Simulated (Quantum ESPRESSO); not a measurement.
# TmCd: parallel and opposed starts

Wanted: the moments of TmCd and the energy of each order that was tried.

Method: PBE with U = 6 eV on Tm f (atomic projectors); plane waves with SSSP 1.3 efficiency PBE potentials, no spin-orbit coupling, in Quantum ESPRESSO 7.5.

This is a report of a sequence of runs, with most program output left out.

### 1. The starting structure

It takes space group Pm-3m (No. 221, cubic). The conventional cell has a = 3.645 Å, b = 3.645 Å, c = 3.645 Å, α = 90.00°, β = 90.00°, γ = 90.00°. Nearest to Tm lie 8 Cd at 3.16 Å. Nearest to Cd lie 8 Tm at 3.16 Å. Farther neighbours are not listed.

The cell comes from the Crystallography Open Database.

### 2. Run 1 (ferro +)

The signs are those of the starting moments on the seeded atoms, the atoms that are given a moment.

Input file pw.in:

```
&CONTROL
  calculation = 'scf'
  prefix = 'pwscf'
  outdir = './tmp'
  pseudo_dir = './pseudo'
  disk_io = 'nowf'
  tprnfor = .true.
  tstress = .true.
/
&SYSTEM
  ibrav = 0
  nat = 2
  ntyp = 2
  ecutwfc = 54
  ecutrho = 432
  nbnd = 23
  occupations = 'smearing'
  smearing = 'fd'
  degauss = 0.00367493
  nspin = 2
  starting_magnetization(1) = 0.087
  starting_magnetization(2) = 0
/
&ELECTRONS
  conv_thr = 4d-09
  electron_maxstep = 150
  mixing_beta = 0.3
  mixing_mode = 'TF'
/
ATOMIC_SPECIES
Tm    168.9342 Tm.paw.z_23.atompaw.wentzcovitch.v1.2.upf
Cd    112.4140 Cd.pbe-dn-rrkjus_psl.0.3.1.UPF
CELL_PARAMETERS bohr
   6.8880517243    0.0000000000    0.0000000000
   0.0000000000    6.8880517243    0.0000000000
   0.0000000000    0.0000000000    6.8880517243
ATOMIC_POSITIONS crystal
Tm      0.5000000000    0.5000000000    0.5000000000
Cd      0.0000000000    0.0000000000    0.0000000000
K_POINTS automatic
8 8 8 0 0 0
HUBBARD {atomic}
U Tm-4f 6.0000
```

Started as:

```bash
$ OMP_NUM_THREADS=1 mpirun -n 2 pw.x -nk 2 -in pw.in > pw.out
```

It took 100 s on 2 MPI ranks of Arm Neoverse V2, shared host; peak memory 0.66 GiB; 3.3 min of CPU time.

Spin moment in the atom's sphere by atom:

```
atom  spin moment in the atom's sphere (μB)
 Tm1                                   1.41
 Cd2                                   0.00
```

This step gave:

```yaml
smearing_term_ts: 0.08126 eV
pressure: 6.485 GPa
magnetization: 1.426 μB
absolute_magnetization: 1.435 μB
final_state: ferromagnetic
```

### 3. Run 2, typed as antiferro q=(0,0,1/2) +−

This order needs a doubled cell of 4 atoms. The wavevector q is in fractions of the reciprocal vectors of the crystal's primitive cell, as the cells of these inputs are built from it; moments change sign between cells as cos(2π q·R).

Input file pw.in:

```
&CONTROL
  calculation = 'scf'
  prefix = 'pwscf'
  outdir = './tmp'
  pseudo_dir = './pseudo'
  disk_io = 'nowf'
  tprnfor = .true.
  tstress = .true.
/
&SYSTEM
  ibrav = 0
  nat = 4
  ntyp = 3
  ecutwfc = 54
  ecutrho = 432
  nbnd = 42
  occupations = 'smearing'
  smearing = 'fd'
  degauss = 0.00367493
  nspin = 2
  starting_magnetization(1) = 0.087
  starting_magnetization(2) = -0.087
  starting_magnetization(3) = 0
/
&ELECTRONS
  conv_thr = 8d-09
  electron_maxstep = 150
  mixing_beta = 0.3
  mixing_mode = 'TF'
/
ATOMIC_SPECIES
Tm1   168.9342 Tm.paw.z_23.atompaw.wentzcovitch.v1.2.upf
Tm2   168.9342 Tm.paw.z_23.atompaw.wentzcovitch.v1.2.upf
Cd    112.4140 Cd.pbe-dn-rrkjus_psl.0.3.1.UPF
CELL_PARAMETERS bohr
   6.8880517243    0.0000000000    0.0000000000
   0.0000000000    6.8880517243    0.0000000000
   0.0000000000    0.0000000000   13.7761034485
ATOMIC_POSITIONS crystal
Tm1     0.5000000000    0.5000000000    0.2500000000
Tm2     0.5000000000    0.5000000000    0.7500000000
Cd      0.0000000000    0.0000000000    0.0000000000
Cd      0.0000000000    0.0000000000    0.5000000000
K_POINTS automatic
8 8 4 0 0 0
HUBBARD {atomic}
U Tm1-4f 6.0000
U Tm2-4f 6.0000
```

It took 17 min on 2 MPI ranks; peak memory 1.4 GiB.

Spin moment in the atom's sphere by atom:

```
atom  spin moment in the atom's sphere (μB)
 Tm1                                   1.41
 Tm2                                  -1.82
 Cd3                                   0.00
 Cd4                                   0.00
```

This step gave:

* smearing term TS: 0.1108 eV
* pressure: 5.546 GPa
* magnetization: -0.413 μB
* absolute magnetization: 3.265 μB
* final state: ferrimagnetic

### 4. Run 3, typed as antiferro q=(0,1/2,1/2) +−

The cell is doubled to 4 atoms to hold this order.

pw.in, as its differences from that of step 3:

```diff
@@ -36,11 +36,11 @@
    6.8880517243    0.0000000000    0.0000000000
-   0.0000000000    6.8880517243    0.0000000000
-   0.0000000000    0.0000000000   13.7761034485
+   0.0000000000   13.7761034485    0.0000000000
+   0.0000000000    6.8880517243    6.8880517243
 ATOMIC_POSITIONS crystal
-Tm1     0.5000000000    0.5000000000    0.2500000000
-Tm2     0.5000000000    0.5000000000    0.7500000000
+Tm1     0.5000000000    0.0000000000    0.5000000000
+Tm2     0.5000000000    0.5000000000    0.5000000000
 Cd      0.0000000000    0.0000000000    0.0000000000
-Cd      0.0000000000    0.0000000000    0.5000000000
+Cd      0.0000000000    0.5000000000    0.0000000000
 K_POINTS automatic
-8 8 4 0 0 0
+8 4 8 0 0 0
 HUBBARD {atomic}
```

It took 22 min on 2 MPI ranks; peak memory 1.5 GiB.

Residual by cycle:

cycle, log10 residual and a bar from the least value:
```
        1        1.6 ##############################
        8        1.6 ##############################
       14        1.5 #############################
       21        0.2 #######################
       28        0.1 #######################
       35        1.0 ###########################
       41        1.6 ##############################
       48        0.7 #########################
       55       -1.4 ###############
       62       -2.7 #########
       68       -2.9 ########
       75       -4.5
```

The run was cut off at its time limit.

After 75 cycles the residual stands at 3.5e-5.

### 5. Start 4: antiferro q=(1/2,1/2,1/2) +−

This order needs a doubled cell of 4 atoms.

pw.in, as its differences from that of step 4:

```diff
@@ -35,12 +35,12 @@
 CELL_PARAMETERS bohr
-   6.8880517243    0.0000000000    0.0000000000
-   0.0000000000   13.7761034485    0.0000000000
-   0.0000000000    6.8880517243    6.8880517243
+  13.7761034485    0.0000000000    0.0000000000
+   6.8880517243    6.8880517243    0.0000000000
+   6.8880517243    0.0000000000    6.8880517243
 ATOMIC_POSITIONS crystal
-Tm1     0.5000000000    0.0000000000    0.5000000000
-Tm2     0.5000000000    0.5000000000    0.5000000000
+Tm1     0.7500000000    0.5000000000    0.5000000000
+Tm2     0.2500000000    0.5000000000    0.5000000000
 Cd      0.0000000000    0.0000000000    0.0000000000
-Cd      0.0000000000    0.5000000000    0.0000000000
+Cd      0.5000000000    0.0000000000    0.0000000000
 K_POINTS automatic
-8 4 8 0 0 0
+4 8 8 0 0 0
 HUBBARD {atomic}
```

It took 9.7 min on 2 MPI ranks; peak memory 1.3 GiB.

Numbers from this step:

| Quantity | Value |
| --- | --- |
| smearing term TS | 0.1592 eV |
| pressure | 6.358 GPa |
| magnetization | 0 μB |
| absolute magnetization | 2.864 μB |
| final state | antiferromagnetic |
| largest moment | 1.416 μB |

### 6. Run 5 (no spin polarisation)

Input file pw.in:

```
&CONTROL
  calculation = 'scf'
  prefix = 'pwscf'
  outdir = './tmp'
  pseudo_dir = './pseudo'
  disk_io = 'nowf'
  tprnfor = .true.
  tstress = .true.
/
&SYSTEM
  ibrav = 0
  nat = 2
  ntyp = 2
  ecutwfc = 54
  ecutrho = 432
  nbnd = 22
  occupations = 'smearing'
  smearing = 'fd'
  degauss = 0.00367493
/
&ELECTRONS
  conv_thr = 4d-09
  electron_maxstep = 150
  mixing_beta = 0.3
  mixing_mode = 'TF'
/
ATOMIC_SPECIES
Tm    168.9342 Tm.paw.z_23.atompaw.wentzcovitch.v1.2.upf
Cd    112.4140 Cd.pbe-dn-rrkjus_psl.0.3.1.UPF
CELL_PARAMETERS bohr
   6.8880517243    0.0000000000    0.0000000000
   0.0000000000    6.8880517243    0.0000000000
   0.0000000000    0.0000000000    6.8880517243
ATOMIC_POSITIONS crystal
Tm      0.5000000000    0.5000000000    0.5000000000
Cd      0.0000000000    0.0000000000    0.0000000000
K_POINTS automatic
8 8 8 0 0 0
HUBBARD {atomic}
U Tm-4f 6.0000
```

Wall time 61 s (2 MPI ranks); peak memory 0.6 GiB; 2 min of CPU time.

This step gave:

```
smearing term TS : 0.07141 eV
pressure         : 6.243 GPa
final state      : non-magnetic (no spin polarisation)
```

### 7. Energies of the orders

An order is kept where moments of 0.15 μB or more survive with the typed signs; meshes match where a doubled cell samples the same k points as the first cell.

Ferrimagnetic means that a moment over 0.15 μB on a transition or rare-earth metal, induced ones included, opposes the net moment. Orders:

```
                       start        final state  typed order kept  energy over the lowest (meV a seeded atom)  largest site moment (μB)  net moment (μB a cell of the first run)  mesh matched  CPU time (s)
                     ferro +      ferromagnetic               yes                                       604.1                     1.413                                    1.427           yes         199.4
    antiferro q=(0,0,1/2) +-      ferrimagnetic               yes                                           0                      1.82                                   0.2063           yes          2037
antiferro q=(1/2,1/2,1/2) +-  antiferromagnetic               yes                                       602.4                     1.416                                        0           yes          1166
        no spin polarisation       non-magnetic                 -                                        1500                         0                                        0           yes         121.2
```

### 8. Fillings of the first corrected shells

```
                       start  type  spin                         occupation numbers
                     ferro +    Tm    up  0.998 0.998 0.998 0.998 0.999 0.999 0.999
                     ferro +    Tm  down  0.541 0.541 0.541 0.996 0.997 0.997 0.997
    antiferro q=(0,0,1/2) +-   Tm1    up  0.997 0.998 0.998 0.998 0.999 0.999 0.999
    antiferro q=(0,0,1/2) +-   Tm1  down  0.540 0.540 0.541 0.996 0.997 0.997 0.997
    antiferro q=(0,0,1/2) +-   Tm2    up  0.107 0.107 1.000 1.000 1.000 1.000 1.000
    antiferro q=(0,0,1/2) +-   Tm2  down  1.000 1.000 1.000 1.001 1.001 1.001 1.001
antiferro q=(1/2,1/2,1/2) +-   Tm1    up  0.997 0.998 0.998 0.998 0.999 0.999 0.999
antiferro q=(1/2,1/2,1/2) +-   Tm1  down  0.542 0.542 0.542 0.996 0.997 0.997 0.997
antiferro q=(1/2,1/2,1/2) +-   Tm2    up  0.542 0.542 0.542 0.996 0.997 0.997 0.997
antiferro q=(1/2,1/2,1/2) +-   Tm2  down  0.997 0.998 0.998 0.998 0.999 0.999 0.999
```

### 9. Summary of results

```
moments, largest by run                         : 1.41, 1.82, 1.42, 0 μB
spread of the energies of the runs with moments : 604 meV a seeded atom
```

In words: Under a U these runs seem to end in unlike orbital states: the fillings of their corrected shells differ, or their energies lie too far apart for exchange alone. The differences are then no exchange energies, and the ranking says little of the magnetic order. Seeding all runs from one set of occupation matrices is the usual remedy. Open 4f shells have many stationary orbital fillings, so the state need not be the lowest, and spin-only moments miss the orbital part. The cutoff lies under the 60 Ry that these files are usually run at. The pressure suffers first from an incomplete basis and comes out too low. Degenerate orbitals of a corrected shell are partly filled. Whether a state of lower symmetry lies under this one was not tested; under a U it often does.

[Logs and program files are shortened in this print: banners, set-up blocks, solver, clock and traceback lines can be left out without a mark of their own.]

[Logs are printed without paths, hosts, clocks, repeated set-up lines and the standing remarks that a program may print on its own settings, such as how far it seeks lower states.]

[Hosts, paths, dates, database ids (printed as entryN), source tags and the programs' standing remarks are cut or masked in the printed files.]

[Where a cell is said to come from a database of computed structures, the database is the Materials Project.]
